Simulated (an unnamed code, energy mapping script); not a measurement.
# Spin model of MnPd from collinear orders

Wanted: the magnetic order of MnPd, its couplings and an estimate of its ordering temperature, by PBEsol.

Calculated with the unnamed code; PBEsol; plane waves, collinear spin, no spin–orbit coupling.

**What experiment says.**

For MnPd, L1_0 (CuAu-I type) (bulk crystal), “Crystal and magnetic structure of antiferromagnetic Mn2PtPd” (2020, arxiv:2003.11569) quotes earlier work: ordering temperature (Neel temperature) 780 K [literature value quoted for comparison; sample details not given].

Most raw output is cut from this account.

In doubt: warnings of the run leave room for a lower electronic state (steps 2, 6, 8, 10), so energies may not be the lowest and differences between runs may mislead.

## 1. The structure

Symmetry: P4/mmm, No. 123, tetragonal system. The conventional cell has a = 2.877 Å, b = 2.877 Å, c = 3.585 Å, α = 90.00°, β = 90.00°, γ = 90.00°. Nearest to Mn lie 8 Pd at 2.71 Å and 4 Mn at 2.88 Å. Pd has 8 Mn at 2.71 Å and 4 Pd at 2.88 Å nearest. Farther neighbours are not listed.

A plain semilocal functional is the cheapest rung. It tends to spread open shells too far.

## 2. Run 1 (parallel; cell A, 4 atoms)

The parallel order is the zero of energy for this cell and mesh.

File input.yaml:

```yaml
crystal:
  lattice:
    - [2.877, 2.877, 0.0]
    - [2.877, -2.877, 0.0]
    - [-2.877, 0.0, -3.585]
  atoms:
    - { symbol: Mn, position: [0.0, 0.0, 0.0], spin: 3.5 }
    - { symbol: Mn, position: [0.5, 0.5, 0.0], spin: 3.5 }
    - { symbol: Pd, position: [0.25, 0.75, 0.5] }
    - { symbol: Pd, position: [0.75, 0.25, 0.5] }
magnetization:
  spin_polarized: true
kpoints:
  mp_grid: { grid: [11, 11, 11] }
hamiltonian:
  xc: pbesol
scf:
  occupations: { method: fermi_dirac, width: 0.1 }
output:
  eigenvalues: true
```

Started as:

```bash
$ dft run input.yaml --threads 4 --pin off --max-ram 8192MiB --backend cpu --events-out ev --progress --plain --runs-dir out
```

Elapsed: 14 s, on 4 threads of Arm Neoverse V1, shared host; peak memory 0.74 GiB.

Spin moment in the sphere by atom:

```
atom  spin moment in the sphere (μB)
 Mn1                            3.86
 Mn2                            3.86
 Pd3                            0.36
 Pd4                            0.36
```

The run ends ferromagnetic.

## 3. Run 2 (compensated +−; cell A, 4 atoms)

This order reverses 4 of the 4 neighbours at 2.88 Å, 2 of the 2 neighbours at 3.58 Å and 0 of the 4 neighbours at 4.07 Å, counted for an average magnetic atom.

input.yaml, as its differences from that of step 2:

```diff
@@ -7,3 +7,3 @@
     - { symbol: Mn, position: [0.0, 0.0, 0.0], spin: 3.5 }
-    - { symbol: Mn, position: [0.5, 0.5, 0.0], spin: 3.5 }
+    - { symbol: Mn, position: [0.5, 0.5, 0.0], spin: -3.5 }
     - { symbol: Pd, position: [0.25, 0.75, 0.5] }
```

The job ended after 8.2 s (4 threads; peak memory 0.72 GiB).

Spin moment in the sphere by atom:

```
atom  spin moment in the sphere (μB)
 Mn1                            3.80
 Mn2                           -3.80
 Pd3                            0.00
 Pd4                            0.00
```

The run ends antiferromagnetic, 181.06 meV a magnetic atom below the parallel order of its cell (energies taken at zero occupation width, not the printed F).

## 4. Order 3: parallel, cell B of 4 atoms

The parallel order again, as the reference for this cell.

This run holds the same structure in another cell (a 4.069 → 2.877 Å, b 4.069 → 2.877 Å, c 4.597 → 7.170 Å, α 116.3 → 90.0°, β 116.3 → 90.0°).

input.yaml, the sections that differ from step 3:

```yaml
crystal:
  lattice:
    - [2.877, 0.0, 0.0]
    - [0.0, 2.877, 0.0]
    - [0.0, 0.0, 7.17]
  atoms:
    - { symbol: Mn, position: [0.0, 0.0, 0.0], spin: 3.5 }
    - { symbol: Mn, position: [0.0, 0.0, 0.5], spin: 3.5 }
    - { symbol: Pd, position: [0.5, 0.5, 0.25] }
    - { symbol: Pd, position: [0.5, 0.5, 0.75] }
kpoints:
  mp_grid: { grid: [13, 13, 6] }
# magnetization, hamiltonian, scf, output: as in step 3
```

Wall time 13 s (4 threads); peak memory 0.69 GiB; 46 s of CPU time.

The run ends ferromagnetic. For each magnetic atom its energy differs from the parallel run of the first cell by 0.15 meV, an error that one common reference would have brought in.

## 5. Order 4: compensated +−, cell B of 4 atoms

This order reverses 0 of the 4 neighbours at 2.88 Å, 2 of the 2 neighbours at 3.58 Å and 0 of the 4 neighbours at 4.07 Å, counted for an average magnetic atom.

input.yaml, as its differences from that of step 4:

```diff
@@ -7,3 +7,3 @@
     - { symbol: Mn, position: [0.0, 0.0, 0.0], spin: 3.5 }
-    - { symbol: Mn, position: [0.0, 0.0, 0.5], spin: 3.5 }
+    - { symbol: Mn, position: [0.0, 0.0, 0.5], spin: -3.5 }
     - { symbol: Pd, position: [0.5, 0.5, 0.25] }
```

Elapsed: 9 s, on 4 threads; peak memory 0.68 GiB.

The run ends antiferromagnetic, 20.25 meV a magnetic atom above the parallel order of its cell (energies taken at zero occupation width, not the printed F).

## 6. Run 5 (parallel; cell C, 4 atoms)

This run holds the same structure in another cell (b 2.877 → 3.585 Å, c 7.170 → 5.754 Å).

input.yaml, the sections that differ from step 5:

```yaml
crystal:
  lattice:
    - [-2.877, 0.0, 0.0]
    - [0.0, 0.0, -3.585]
    - [0.0, -5.754, 0.0]
  atoms:
    - { symbol: Mn, position: [0.0, 0.0, 0.5], spin: 3.5 }
    - { symbol: Mn, position: [0.0, 0.0, 0.0], spin: 3.5 }
    - { symbol: Pd, position: [0.5, 0.5, 0.25] }
    - { symbol: Pd, position: [0.5, 0.5, 0.75] }
kpoints:
  mp_grid: { grid: [13, 11, 7] }
# magnetization, hamiltonian, scf, output: as in step 5
```

The job ended after 20 s (4 threads; peak memory 0.86 GiB; 76 s of CPU time).

The run ends ferromagnetic. For each magnetic atom its energy differs from the parallel run of the first cell by -0.25 meV, an error that one common reference would have brought in.

## 7. Compensated +− start in cell C (4 atoms)

This order reverses 2 of the 4 neighbours at 2.88 Å, 0 of the 2 neighbours at 3.58 Å and 4 of the 4 neighbours at 4.07 Å, counted for an average magnetic atom.

input.yaml, as its differences from that of step 6:

```diff
@@ -7,3 +7,3 @@
     - { symbol: Mn, position: [0.0, 0.0, 0.5], spin: 3.5 }
-    - { symbol: Mn, position: [0.0, 0.0, 0.0], spin: 3.5 }
+    - { symbol: Mn, position: [0.0, 0.0, 0.0], spin: -3.5 }
     - { symbol: Pd, position: [0.5, 0.5, 0.25] }
```

It took 11 s on 4 threads; peak memory 0.82 GiB; 42 s of CPU time.

The run ends antiferromagnetic, 131.03 meV a magnetic atom below the parallel order of its cell (energies taken at zero occupation width, not the printed F).

## 8. Order 7: parallel, cell D of 4 atoms

A new cell needs its own zero of energy.

This run holds the same structure in another cell (a 2.877 → 3.585 Å, b 3.585 → 4.069 Å, c 5.754 → 4.069 Å).

input.yaml, the sections that differ from step 7:

```yaml
crystal:
  lattice:
    - [0.0, 0.0, -3.585]
    - [2.877, 2.877, 0.0]
    - [2.877, -2.877, 0.0]
  atoms:
    - { symbol: Mn, position: [0.0, 0.0, 0.0], spin: 3.5 }
    - { symbol: Mn, position: [0.0, 0.5, 0.5], spin: 3.5 }
    - { symbol: Pd, position: [0.5, 0.5, 0.0] }
    - { symbol: Pd, position: [0.5, 0.0, 0.5] }
kpoints:
  mp_grid: { grid: [11, 10, 10] }
# magnetization, hamiltonian, scf, output: as in step 7
```

Run time: 14 s. Hardware: 4 threads; peak memory 0.74 GiB; 53 s of CPU time.

The run ends ferromagnetic. For each magnetic atom its energy differs from the parallel run of the first cell by -0.25 meV, an error that one common reference would have brought in.

## 9. Order 8: compensated +−, cell D of 4 atoms

This order reverses 4 of the 4 neighbours at 2.88 Å, 0 of the 2 neighbours at 3.58 Å and 0 of the 4 neighbours at 4.07 Å, counted for an average magnetic atom.

input.yaml, as its differences from that of step 8:

```diff
@@ -7,3 +7,3 @@
     - { symbol: Mn, position: [0.0, 0.0, 0.0], spin: 3.5 }
-    - { symbol: Mn, position: [0.0, 0.5, 0.5], spin: 3.5 }
+    - { symbol: Mn, position: [0.0, 0.5, 0.5], spin: -3.5 }
     - { symbol: Pd, position: [0.5, 0.5, 0.0] }
```

Elapsed: 8.8 s, on 4 threads; peak memory 0.71 GiB; 33 s of CPU time.

The run ends antiferromagnetic, 283.68 meV a magnetic atom below the parallel order of its cell (energies taken at zero occupation width, not the printed F).

## 10. Order 9: parallel, cell E of 4 atoms

This run holds the same structure in another cell (a 3.585 → 2.877 Å, b 4.069 → 4.597 Å, c 4.069 → 4.597 Å, α 90.0 → 102.5°).

input.yaml, the sections that differ from step 9:

```yaml
crystal:
  lattice:
    - [-2.877, 0.0, 0.0]
    - [0.0, 2.877, 3.585]
    - [0.0, 2.877, -3.585]
  atoms:
    - { symbol: Mn, position: [0.0, 0.0, 0.0], spin: 3.5 }
    - { symbol: Mn, position: [0.0, 0.5, 0.5], spin: 3.5 }
    - { symbol: Pd, position: [0.5, 0.5, 0.0] }
    - { symbol: Pd, position: [0.5, 0.0, 0.5] }
kpoints:
  mp_grid: { grid: [13, 9, 9] }
# magnetization, hamiltonian, scf, output: as in step 9
```

Elapsed: 23 s, on 4 threads; peak memory 0.89 GiB.

The run ends ferromagnetic. For each magnetic atom its energy differs from the parallel run of the first cell by -0.15 meV, an error that one common reference would have brought in.

## 11. Run 10 (compensated +−; cell E, 4 atoms)

This order reverses 2 of the 4 neighbours at 2.88 Å, 2 of the 2 neighbours at 3.58 Å and 4 of the 4 neighbours at 4.07 Å, counted for an average magnetic atom.

input.yaml, as its differences from that of step 10:

```diff
@@ -7,3 +7,3 @@
     - { symbol: Mn, position: [0.0, 0.0, 0.0], spin: 3.5 }
-    - { symbol: Mn, position: [0.0, 0.5, 0.5], spin: 3.5 }
+    - { symbol: Mn, position: [0.0, 0.5, 0.5], spin: -3.5 }
     - { symbol: Pd, position: [0.5, 0.5, 0.0] }
```

Wall time 12 s (4 threads); peak memory 0.84 GiB; 46 s of CPU time.

The run ends antiferromagnetic, 17.99 meV a magnetic atom below the parallel order of its cell (energies taken at zero occupation width, not the printed F).

## 12. Mapping onto a Heisenberg model

Each energy difference is a sum of couplings weighted by the pairs that the order reverses. A few near shells are fitted to the differences by least squares. Energies are those extrapolated to zero occupation width, not the free energies F.

Energies from the parallel order of the same cell:

```
                   order  atoms  energy (meV a magnetic atom)  moments (μB)  moments kept as typed  opposed neighbours at 2.88, 3.58, 4.07 Å
      parallel in cell A      4                          0.00          3.86                    yes                                   0, 0, 0
compensated +− in cell A      4                       -181.06          3.80                    yes                                   4, 2, 0
      parallel in cell B      4                          0.00          3.86                    yes                                   0, 0, 0
compensated +− in cell B      4                         20.25          3.87                    yes                                   0, 2, 0
      parallel in cell C      4                          0.00          3.86                    yes                                   0, 0, 0
compensated +− in cell C      4                       -131.03          3.82                    yes                                   2, 0, 4
      parallel in cell D      4                          0.00          3.86                    yes                                   0, 0, 0
compensated +− in cell D      4                       -283.68          3.81                    yes                                   4, 0, 0
      parallel in cell E      4                          0.00          3.87                    yes                                   0, 0, 0
compensated +− in cell E      4                        -17.99          3.83                    yes                                   2, 2, 4
```

Couplings from the energies, with E = −Σ J e·e over ordered pairs:

```
 pair  distance (Å)  neighbours  J (meV)
Mn–Mn          2.88           4    -30.9
Mn–Mn          3.58           2     18.9
Mn–Mn          4.07           4     4.28
Mn–Mn          4.60           8    -2.87
```

These orders cannot tell some unfitted shells from fitted ones: the value at 2.88 Å holds J(2.88) + 2 J(6.43), the value at 3.58 Å holds J(3.58) + 4 J(6.78) and the value at 4.60 Å holds J(4.60) + 2 J(7.36); other unfitted shells add to the values wholly or in part.

Adding the shell at 5.42 Å gives -30, 22, 4.6, -2.6 and -1.6 meV and a mean-field temperature of 1477 K, an exact solve that tests nothing.

In mean field these couplings order at 1558 K, at q = (0.50, 0.50, 0.00) in fractions of the conventional cell's reciprocal vectors, and give a Curie–Weiss temperature of -709 K.

## 13. Finite temperature

Mean field ignores fluctuations and overstates the ordering temperature, so the model is also sampled. The heat capacity peaks where order sets in.

Classical unit spins with these couplings on 8×8×8 copies of a cell that holds the lowest order (1024 spins), heat-bath sweeps, cooled from random directions, 883 sweeps to settle and 2649 measured at each temperature, averaged over 4 runs.

```
T (K)  order along the lowest pattern  net moment  heat capacity (k_B a spin)
  187                            0.95        0.01                        1.03
  320                            0.90        0.01                        1.12
  519                            0.83        0.01                        1.22
  652                            0.78        0.01                        1.30
  785                            0.72        0.02                        1.37
  984                            0.59        0.02                        1.81
 1116                            0.46        0.02                        2.16
 1249                            0.21        0.02                        1.48
 1382                            0.11        0.02                        0.63
 1581                            0.07        0.02                        0.35
 1714                            0.06        0.02                        0.26
```

The smoothed heat capacity peaks at 1127 K.

## 14. Beside the first set of runs

The first set of orders, under PBE, took 7.9 min of CPU time summed over its finished orders (seed run apart), these 8.4 min.

```
                           quantity  this set  first set
                   J at 2.88 Å, meV     -30.9      -30.4
                   J at 3.58 Å, meV      18.9       18.8
                   J at 4.07 Å, meV      4.28       4.38
                   J at 4.60 Å, meV     -2.87      -2.75
ordering temperature, mean field, K      1558       1537
 heat-capacity peak, Monte Carlo, K      1127       1115
```

The coupling that led in the first set goes from -30.4 to -30.9 meV.

## 15. Results

* lowest order tried: compensated +− in cell D
* largest fitted value (a combination of shells), Mn–Mn at 2.88 Å: -30.9 meV
* ordering temperature, mean field: 1558 K
* heat-capacity peak, Monte Carlo: 1127 K

What this shows: Of the orders tried, MnPd prefers the order “compensated +− in cell D” under PBEsol, with 4 of 4 neighbours at 2.88 Å, 0 of 2 neighbours at 3.58 Å and 0 of 4 neighbours at 4.07 Å opposed, and the heat capacity of the fitted model peaks near 1127 K (Monte Carlo, classical spins). The coupling at 2.88 Å is 1.0 times that of the first set, at 1.1 times the CPU time. The largest fitted value is -31 meV, at 2.88 Å. It is a combination of shells that these orders cannot split, so neither its size nor its sign can be laid on that pair alone. The orders also reverse pairs at 5.42 Å, which are not fitted, so the fitted values hold their part too. No fitted order reverses the pairs at 5.75 Å, so their coupling is unknown and is set to zero in the model. With 5 differences for 4 couplings the fit misses by 19 meV at most, which is not small: farther shells, terms beyond the Heisenberg form or the mesh can cause that. In the fitted orders moments change by up to 1.7 % against the parallel run of the same cell, so their size stays put. Every order is gapless on its mesh at this level. In a metal exchange reaches farther, and a short model of fixed moments is less apt. Monte Carlo puts the peak at 0.72 of the mean-field temperature, since mean field leaves out fluctuations. In tests on simple cubic and body-centred models such peaks lay 5 to 6 % under the bulk value.

Computed beside measured:

```
                             quantity  measured  PBEsol, Monte Carlo
ordering temperature (spin model) (K)       780       1127 (+44.4 %)
```

Measured values from arxiv:2003.11569 (2020).

How well it matches: The ordering temperature is off by +44.4 %. No cell relaxation is part of this session.

[Logs and program files are shortened in this print: banners, set-up blocks, solver, clock and traceback lines can be left out without a mark of their own.]

[Logs are printed without paths, hosts, clocks, repeated set-up lines and the standing remarks that a program may print on its own settings, such as how far it seeks lower states.]

[Hosts, paths, dates, database ids (printed as entryN), source tags and the programs' standing remarks are cut or masked in the printed files.]

[Where a cell is said to come from a database of computed structures, the database is the Materials Project.]
